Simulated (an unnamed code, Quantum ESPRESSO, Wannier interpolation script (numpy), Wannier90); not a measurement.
# Spin Hall response of MgRh, part 3 of 3

How well does MgRh turn a charge current into a spin current?

Quantum ESPRESSO and Wannier90; PBE, plane waves, spinors with spin–orbit coupling; Wannier interpolation.

So far. Step 8 (Sums over the zone): The model follows the run's bands within 1.5 eV of the Fermi energy to 21 meV r.m.s. and 106 meV at worst, inside the 50 and 400 meV that were set as limits. Step 8 (Sums over the zone): On the meshes from coarse to fine the spin Hall component z:xy at 100 K reads 121, 119 and 120 (hbar/e) S/cm. The last step changes it by under 1 %, so at the Fermi energy the sum has settled for this model.

## (9) Spin Hall conductivity by postw90

Level of this step: PBE plane-wave DFT on spinors with spin-orbit coupling, PseudoDojo norm-conserving fully relativistic potentials; Wannier interpolation, rigid bands, intrinsic parts (Wannier90).

postw90 gives one component by its own formula, as a check of size and sign.

The input, w.win:

```
(the same file with)
berry = true
berry_task = shc
shc_method = qiao
berry_kmesh = 20 20 20
shc_alpha = 1
shc_beta = 2
shc_gamma = 3
kubo_adpt_smr = false
kubo_smr_fixed_en_width = 0.02
fermi_energy_min = 13.1506
fermi_energy_max = 15.1506
fermi_energy_step = 0.1
```

Run with:

```sh
> OMP_NUM_THREADS=1 mpirun -n 2 postw90.x w > shc.out
```

Log:

```text
[excerpt: banners, tables of k-points and intermediate centres left out]
                                    SYSTEM
                                    ------
                              Lattice Vectors (Ang)
                    a_1     3.099200   0.000000   0.000000
                    a_2     0.000000   3.099200   0.000000
                    a_3     0.000000   0.000000   3.099200
                   Unit Cell Volume:      29.76794  (Ang^3)
                        Reciprocal-Space Vectors (Ang^-1)
                    b_1     2.027357   0.000000   0.000000
                    b_2     0.000000   2.027357   0.000000
                    b_3     0.000000   0.000000   2.027357
 *----------------------------------------------------------------------------*
 |   Site       Fractional Coordinate          Cartesian Coordinate (Ang)     |
 +----------------------------------------------------------------------------+
 | mg   1   0.00000   0.00000   0.00000   |    0.00000   0.00000   0.00000    |
 | rh   1   0.50000   0.50000   0.50000   |    1.54960   1.54960   1.54960    |
 *----------------------------------------------------------------------------*
 *-------------------------------- POSTW90 -----------------------------------*
 |  Number of Wannier Functions               :                26             |
 |  Number of electrons per state             :                 1             |
 |  Scissor shift applied to conduction bands :             0.000             |
 |  Number of valence bands                   :       not defined             |
 |  Fermi energy     :      21 steps from   13.151 to   15.151 eV             |
 |  Output verbosity (1=low, 5=high)          :                 1             |
 |  Timing Level (1=low, 5=high)              :                 1             |
[... cut ...]
 +----------------------------------------------------------------------------+
 | Completeness relation is fully satisfied [Eq. (B1), PRB 56, 12847 (1997)]  |
 +----------------------------------------------------------------------------+
 |                  b_k Vectors (Ang^-1) and Weights (Ang^2)                  |
 |                  ----------------------------------------                  |
 |            No.         b_k(x)      b_k(y)      b_k(z)        w_b           |
 |            ---        --------------------------------     --------        |
 +----------------------------------------------------------------------------+
 |                           b_k Directions (Ang^-1)                          |
 |                           -----------------------                          |
 |            No.           x           y           z                         |
 |            ---        --------------------------------                     |
 +----------------------------------------------------------------------------+
 Reading restart information from file w.chk :
 written on   at 21:23:01 ... done
 Reading overlaps from w.mmn in get_AA_R
 Reading spin matrices from w.spn in get_SS_R : Created
 Reading spin matrices from w.spn in get_SHC_R : Created
 Reading overlaps from w.mmn in get_SHC_R
 Properties calculated in module  b e r r y
   * Spin Hall Conductivity
     Qiao's SHC (Phys.Rev.B 98.214402)
     Fermi energy scan
 Calculation started
   k-points       wall      diff
 Interpolation grid: 20 20 20
 Using fixed smearing
       fixed smearing width    0.020 eV
 Output data files related to Spin Hall conductivity:
   * w-shc-fermiscan.dat
 All done: postw90 exiting
```

Hardware: 2 MPI ranks of Arm Neoverse N1, shared host.

T = 0 K, mesh [20, 20, 20]. The spin Hall conductivity, z:xy by shift of the Fermi energy, zero at the Fermi energy typed for the model:

```
shift of the Fermi energy (eV)  spin Hall conductivity, z:xy ((hbar/e) S/cm)
                        -1.000                                          1069
                        -0.900                                           413
                        -0.800                                           324
                        -0.700                                           342
                        -0.600                                           340
                        -0.500                                           262
                        -0.400                                           173
                        -0.300                                           168
                        -0.200                                           138
                        -0.100                                           120
                         0.000                                          86.3
                         0.100                                          62.6
                         0.200                                            79
                         0.300                                          74.6
                         0.400                                          78.7
                         0.500                                          -190
                         0.600                                         -98.8
                         0.700                                           9.9
                         0.800                                          31.5
                         0.900                                          15.7
                         1.000                                          -108
```

The scan is centred on the Fermi energy typed for the model. At zero temperature and on this coarse mesh it is a rough check: at zero shift it gives 86.3, and the dense sum at 100 K gave 120 for this component, at a Fermi energy moved by -174 meV.

## (10) Size in conductance quanta

The volume an atom is 14.88 Å³, and its cube root, d = 2.46 Å, serves as a length scale. One conductance quantum over that length gives (e²/h)/d = 3.874×10⁻⁵ S / 2.46×10⁻⁸ cm = 1575 S/cm. The computed 120 (ħ/e) × S/cm is 0.08 of that. For a sample with a resistivity of 50 μΩ cm (σ = 2×10⁴ S/cm, a value assumed for the example) the spin Hall angle, θ = (2e/ħ) σ_s/σ, would be 2 × 120/20000 = 1.2 %; authors who leave out the factor 2 quote half of that.

## (11) Results

```json
{
 "spin Hall conductivity z:xy (spin:current,field) at 100 K": "120 (hbar/e) S/cm",
 "Wannier functions": "26, miss along the path 21 meV r.m.s. near the Fermi energy"
}
```

In words: The spin Hall conductivity z:xy is 120 (hbar/e) S/cm. Within ±1.0 eV this spin Hall component is largest in size, about 1094, with the Fermi energy shifted by -0.90 eV; away from zero shift the mesh wasn't checked. Only the intrinsic part is computed; wherever there are carriers, scattering adds side-jump and skew parts of either sign.

[Logs and program files are shortened in this print: banners, set-up blocks, solver, clock and traceback lines can be left out without a mark of their own.]

[Logs are printed without paths, hosts, clocks, repeated set-up lines and the standing remarks that a program may print on its own settings, such as how far it seeks lower states.]

[Hosts, paths, dates, database ids (printed as entryN), source tags and the programs' standing remarks are cut or masked in the printed files.]

[Where a cell is said to come from a database of computed structures, the database is the Materials Project.]

[Lattice constants of own cells that a recipe calls measured were typed without a cited source.]

[This study's Quantum ESPRESSO runs used version 7.5.]
